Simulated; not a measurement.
# Screened interactions in SrMoO3 (Pm-3m), part 2 of 2

How strongly is the local Coulomb interaction screened in SrMoO3 (Pm-3m)?

Non-magnetic LDA, then constrained RPA, plane waves, PAW.

So far. Step 3 (Constrained RPA: Mo t2g, bands v1 to c2, 6×6×6 mesh …): On the Mo t2g shell, screening brings the on-site interaction from 11.6 eV down to U = 3.01 eV.

### Step 4. Constrained RPA: Mo t2g + anion p, bands v10 to c2, 6×6×6 mesh, medium accuracy

Level of this step: constrained RPA on LDA, plane waves, PAW.

input.yaml

```yaml
crystal:
  lattice:
    - [0.0, -3.976, 0.0]
    - [0.0, 0.0, 3.976]
    - [-3.976, 0.0, 0.0]
  atoms:
    - { symbol: Sr, position: [0.0, 0.0, 0.0] }
    - { symbol: Mo, position: [0.5, 0.5, 0.5] }
    - { symbol: O, position: [0.5, 0.5, 0.0] }
    - { symbol: O, position: [0.5, 0.0, 0.5] }
    - { symbol: O, position: [0.0, 0.5, 0.5] }
kpoints:
  mp_grid: { grid: [6, 6, 6] }
hamiltonian:
  xc: lda
scf:
  occupations: { method: gaussian, width: 0.08 }
  n_extra_bands: 19
  max_iter: 150
  lower_state_search: "off"
output:
  crpa:
    kmesh: [6, 6, 6]
    target_bands: [v10, c2]
    projections:
      - { species: Mo, l: d, shell: 4, orbitals: [dxz, dyz, dxy] }
      - { species: O, l: p, shell: 2 }
  local_orbitals:
    kmesh: [6, 6, 6]
    orbitals:
      - { species: Mo, l: d, shell: 4, orbitals: [dxz, dyz, dxy] }
      - { species: O, l: p, shell: 2 }
    window: { bands: [v10, c2] }
    seedname: lo
```

Started as:

```
$ dft run input.yaml --threads 16 --pin off --max-ram 27648MiB --backend cpu --events-out ev --progress --plain --runs-dir out
```

Numbers of over 12 decimals in the logs are rounded to 6 here.

The program printed:

```text
[...]
Crystal: 5 atoms, lattice volume = 62.855 Å³
Basis set: ecut = 420 eV, 1237 PW (Γ)
Bands: 40, of which v1, the nominal top of the filled ones, is band 21 counted from 1 (20 counted from 0)
Symmetry: 48 space group operations
[...]
k-points: 20 of 216
[...]
SCF iter   1: F=—  HF=-9958.131426 eV  |F-HF|=—  |Δ(HF+E_count)|=         —  Δρ=1.54e-2  dr2=1.28e-1  ethr=1.77e-3  ⟨swp⟩=8.0  Hψ=4170  notcnv=0  defer=144
[...]
SCF iter   7: F=-9958.097106 eV  HF=-9958.097106 eV  |F-HF|=4.20e-9  |Δ(HF+E_count)|=   2.95e-7  Δρ=5.88e-6  dr2=1.48e-8  ethr=2.38e-10  ⟨swp⟩=10.2  Hψ=4412  notcnv=0
SCF 1 converged in 7 iterations: F = -9958.097106 eV  dr2 = 1.48e-8
[...]
cRPA screening: q 1/216
cRPA screening: q 2/216
cRPA screening: q 8/216 (q-point 3)
cRPA screening: q 14/216 (q-point 4)
cRPA screening: q 17/216 (q-point 8)
cRPA screening: q 23/216 (q-point 9)
cRPA screening: q 35/216 (q-point 10)
cRPA screening: q 47/216 (q-point 11)
cRPA screening: q 59/216 (q-point 12)
cRPA screening: q 65/216 (q-point 15)
[...]
cRPA screening: q 198/216 (q-point 89)
cRPA screening: q 204/216 (q-point 94)
cRPA screening: q 210/216 (q-point 95)
cRPA screening: q 216/216 (q-point 130)
SCF converged after 7 iterations
Free energy (F): -9958.097106 eV
[...]
Internal energy: -9958.081959 eV  (E = F + TS)
E sigma→0 (E₀):  -9958.089532 eV
Entropy (-TS):   -0.015147 eV (-3.029 meV/atom)
Fermi energy:    13.628875 eV
[...]
--- Band table (eV; the first three rows and the last of 20) ---
  k-point 0: bands = [... 17 lower, 9.5897, 9.5897, 9.5897, 11.4880, 11.4880, 11.4880, 15.2609, 15.2609, ... 15 higher]
  k-point 1: bands = [... 17 lower, 8.7946, 9.4552, 9.4552, 11.5363, 12.2876, 12.2876, 15.2663, 15.8603, ... 15 higher]
  k-point 2: bands = [... 17 lower, 8.3741, 9.3439, 9.3439, 11.6373, 13.5665, 13.5665, 15.2732, 16.7441, ... 15 higher]
  k-point 19: bands = [... 17 lower, 10.1050, 10.1050, 10.1050, 15.2626, 15.2626, 15.2626, 16.8677, 16.8677, ... 15 higher]
[...]
χ-basis size per q: N_G = 208..251
[...]
Each shell's averages of U are screened by what lies outside the whole window alone: parameters of one model of all the shells.
    Site 1, 4D, 3 of 5 d orbitals (Wannier functions 1, 2, 3; wannier90's mr 2, 3, 5):
      screened: U = 4.9815 eV, U' = 4.1000 eV, J = 0.4509 eV
      screened, to within: U = 6.9e-3 eV, U' = 6.9e-3 eV, J = 7.3e-4 eV
      bare: V = 14.3427 eV, V' = 13.1740 eV, J = 0.6061 eV
    Site 2, 2P, 3 of 3 p orbitals (Wannier functions 4, 5, 6; wannier90's mr 1, 2, 3):
      screened: U = 6.0399 eV, U' = 4.6807 eV, J = 0.6231 eV
      screened, to within: U = 1.2e-2 eV, U' = 1.2e-2 eV, J = 9.2e-4 eV
      bare: V = 17.9653 eV, V' = 16.1666 eV, J = 0.8189 eV
    Site 3, 2P, 3 of 3 p orbitals (Wannier functions 7, 8, 9; wannier90's mr 1, 2, 3):
      screened: U = 6.0399 eV, U' = 4.6807 eV, J = 0.6231 eV
      screened, to within: U = 1.2e-2 eV, U' = 1.2e-2 eV, J = 9.2e-4 eV
      bare: V = 17.9653 eV, V' = 16.1666 eV, J = 0.8189 eV
    Site 4, 2P, 3 of 3 p orbitals (Wannier functions 10, 11, 12; wannier90's mr 1, 2, 3):
      screened: U = 6.0399 eV, U' = 4.6807 eV, J = 0.6231 eV
      screened, to within: U = 1.2e-2 eV, U' = 1.2e-2 eV, J = 9.2e-4 eV
      bare: V = 17.9653 eV, V' = 16.1666 eV, J = 0.8189 eV
[...]
```

It took 6.8 min on 16 threads of Arm Neoverse N1, shared host; peak memory 1.2 GiB; 1.7 h of CPU time.

This step gave:

| Quantity | Value |
| --- | --- |
| U | 4.981 eV |
| U prime (inter-orbital) | 4.100 eV |
| J | 0.4509 eV |
| bare V | 14.34 eV |
| bare J | 0.6061 eV |
| stated bound on U | 0.006843 eV |
| U over bare V | 0.3473 |
| electrons in the window | 20.00 |
| head of the constrained inverse dielectric matrix | 0.2571 |
| least eigenvalue of the projection's overlap | 0.5759 |
| target functions | 12 |
| bands in the sums | 46 |
| r.m.s. miss of the model bands | 0.001755 eV |
| width of the target bands | 10.25 eV |
| weight of the projected orbitals in the window | 0.9496 |

On the Mo t2g shell, screening brings the on-site interaction from 14.3 eV down to U = 4.98 eV.

Kanamori averages over each shell's functions. Crpa shells, by row:

| site | element | shell | orbitals | U (eV) | U' (eV) | J (eV) | bare V (eV) | bare V' (eV) | bare J (eV) | bound on U (eV) |
| --- | --- | --- | --- | --- | --- | --- | --- | --- | --- | --- |
| 2 | Mo | 4D | 3 | 4.981 | 4.1 | 0.4509 | 14.34 | 13.17 | 0.6061 | 0.006843 |
| 3 | O | 2P | 3 | 6.04 | 4.681 | 0.6231 | 17.97 | 16.17 | 0.8189 | 0.0114 |
| 4 | O | 2P | 3 | 6.04 | 4.681 | 0.6231 | 17.97 | 16.17 | 0.8189 | 0.0114 |
| 5 | O | 2P | 3 | 6.04 | 4.681 | 0.6231 | 17.97 | 16.17 | 0.8189 | 0.0114 |

Projected local orbitals of the target window. The electronic bands at the labelled points (eV, zero at the Fermi level; # counts the bands kept):

| point | #7 | #8 | #9 | #10 | #11 | #12 |
| --- | --- | --- | --- | --- | --- | --- |
| Γ | -4.04 | -4.04 | -4.04 | -2.14 | -2.14 | -2.14 |
| halfway | -5.08 | -4.24 | -4.24 | -2.04 | -0.68 | -0.68 |
| X | -5.42 | -4.32 | -4.32 | -1.94 | 0.55 | 0.55 |
| halfway | -5.05 | -4.85 | -4.16 | -0.59 | 0.56 | 0.77 |
| M | -5.06 | -5.05 | -3.60 | 0.58 | 0.58 | 1.33 |
| halfway | -4.93 | -4.69 | -4.27 | -0.74 | -0.53 | -0.14 |
| Γ | -4.04 | -4.04 | -4.04 | -2.14 | -2.14 | -2.14 |
| halfway | -4.48 | -4.48 | -4.13 | -0.06 | 0.01 | 0.01 |
| R | -3.52 | -3.52 | -3.52 | 1.63 | 1.63 | 1.63 |
| halfway | -4.48 | -4.31 | -4.05 | 0.11 | 0.86 | 0.91 |
| X | -5.42 | -4.32 | -4.32 | -1.94 | 0.55 | 0.55 |
| jump to R | -3.52 | -3.52 | -3.52 | 1.63 | 1.63 | 1.63 |
| halfway | -4.18 | -4.18 | -3.56 | 0.99 | 0.99 | 1.49 |
| M | -5.06 | -5.05 | -3.60 | 0.58 | 0.58 | 1.33 |

The same for Kohn-Sham, solved directly:

| point | #7 | #8 | #9 | #10 | #11 | #12 |
| --- | --- | --- | --- | --- | --- | --- |
| Γ | -4.04 | -4.04 | -4.04 | -2.14 | -2.14 | -2.14 |
| X | -5.42 | -4.32 | -4.32 | -1.94 | 0.55 | 0.55 |
| M | -5.06 | -5.05 | -3.60 | 0.58 | 0.58 | 1.33 |
| Γ | -4.04 | -4.04 | -4.04 | -2.14 | -2.14 | -2.14 |
| R | -3.52 | -3.52 | -3.52 | 1.63 | 1.63 | 1.63 |
| X | -5.42 | -4.32 | -4.32 | -1.94 | 0.55 | 0.55 |
| R | -3.52 | -3.52 | -3.52 | 1.63 | 1.63 | 1.63 |
| M | -5.06 | -5.05 | -3.60 | 0.58 | 0.58 | 1.33 |

Onsite levels, by row:

| orbital | level less Fermi level (eV) |
| --- | --- |
| Mo2 dxz | -1.778 |
| Mo2 dyz | -1.778 |
| Mo2 dxy | -1.778 |
| O3 pz | -4.745 |
| O3 px | -6.859 |
| O3 py | -4.745 |
| O4 pz | -6.859 |
| O4 px | -4.745 |
| O4 py | -4.745 |
| O5 pz | -4.745 |
| O5 px | -4.745 |
| O5 py | -6.859 |

Largest distinct elements between sites. Hoppings, by row:

| from | to | cell | distance (Å) | t (eV) |
| --- | --- | --- | --- | --- |
| Mo2 dxy | O3 py | 0 0 0 | 1.988 | -1.552 |
| O3 px | O3 px | 0 0 -1 | 3.976 | 0.8607 |
| O5 px | O5 px | -1 0 0 | 3.976 | -0.2638 |
| O3 px | O5 px | 1 0 0 | 2.811 | 0.1843 |
| O5 pz | O4 py | -1 0 0 | 2.811 | -0.1711 |
| O4 px | O5 px | 1 0 0 | 2.811 | -0.0708 |
| O3 pz | O3 pz | 1 -1 0 | 5.623 | 0.0607 |
| O3 px | O3 px | 0 0 -2 | 7.952 | 0.0538 |
| Mo2 dxy | Mo2 dxy | 0 0 -1 | 3.976 | -0.0534 |
| O5 py | O3 px | 0 0 0 | 2.811 | 0.0519 |
| O4 px | O4 py | -1 0 1 | 5.623 | -0.0514 |
| O5 px | O5 px | 0 0 -1 | 3.976 | 0.0445 |

### Step 5. The windows together

Times are wall times on 16 threads of Arm Neoverse N1, shared host, good to a factor of about two.

| target | bands | functions | width (eV) | bare V (eV) | U (eV) | U′ (eV) | J (eV) | U/V | time |
| --- | --- | --- | --- | --- | --- | --- | --- | --- | --- |
| Mo t2g | v1–c2 | 3 | 3.77 | 11.55 | 3.01 | 2.40 | 0.29 | 0.26 | 67 s |
| Mo t2g + anion p | v10–c2 | 12 | 10.25 | 14.34 | 4.98 | 4.10 | 0.45 | 0.35 | 6.8 min |

### Step 6. Beside a published calculation

Published values for Mo t2g (constrained RPA on LDA, LAPW basis, projected t2g orbitals; Vaugier, Jiang, Biermann, Phys. Rev. B 86, 165105 (2012), Table III, arXiv:1206.3533):

| quantity | here (eV) | published (eV) | difference (%) |
| --- | --- | --- | --- |
| U | 3.01 | 3 | +0 |
| J | 0.29 | 0.31 | −7 |
| bare V | 11.55 | 11.6 | +0 |

### Step 7. Summary of results

```yaml
mo_t2g: U 3.01 eV, U′ 2.40 eV, J 0.29 eV, bare V 11.6 eV
mo_t2g_anion_p: U 4.98 eV, U′ 4.10 eV, J 0.45 eV, bare V 14.3 eV
method: constrained RPA on non-magnetic LDA, 6×6×6 mesh, static; search for lower states off
```

For Mo t2g, screening cuts the on-site interaction from 11.55 eV to 3.01 eV (26 %), while J goes only from 0.40 eV to 0.29 eV: the monopole is screened far more than the multipoles. U − 2J differs from U′ by +0.03 eV, so the Kanamori relation holds well. U is 0.80 times the width of the target bands. With the window Mo t2g + anion p U becomes 4.98 eV and the bare V 14.34 eV, so U/V goes from 0.26 to 0.35. The published U of 3 eV, itself a calculation in another basis and with its own orbitals, lies −0.01 eV from this one. The parent state is non-magnetic and the interaction static (zero frequency); U depends on the window and the orbitals, so it belongs to this model alone. The bands cross the Fermi level under this constraint, which need not be the crystal's state: magnetic order, correlation or a lattice distortion may open a gap. A window that holds the anion p bands defines a model with explicit ligands; its U belongs to that model and is not the U of DFT+U.

[Paths, hosts, dates, memory and timing lines, banners, echoed tables and standing remarks are left out of the program output.]

[Logs are printed without paths, hosts, clocks, repeated set-up lines and the standing remarks that a program may print on its own settings, such as how far it seeks lower states.]

[Runs of the session that timed out or met a known fault of the program may be left out.]

[Hosts, paths, dates, database ids (printed as entryN), source tags and the programs' standing remarks are cut or masked in the printed files.]
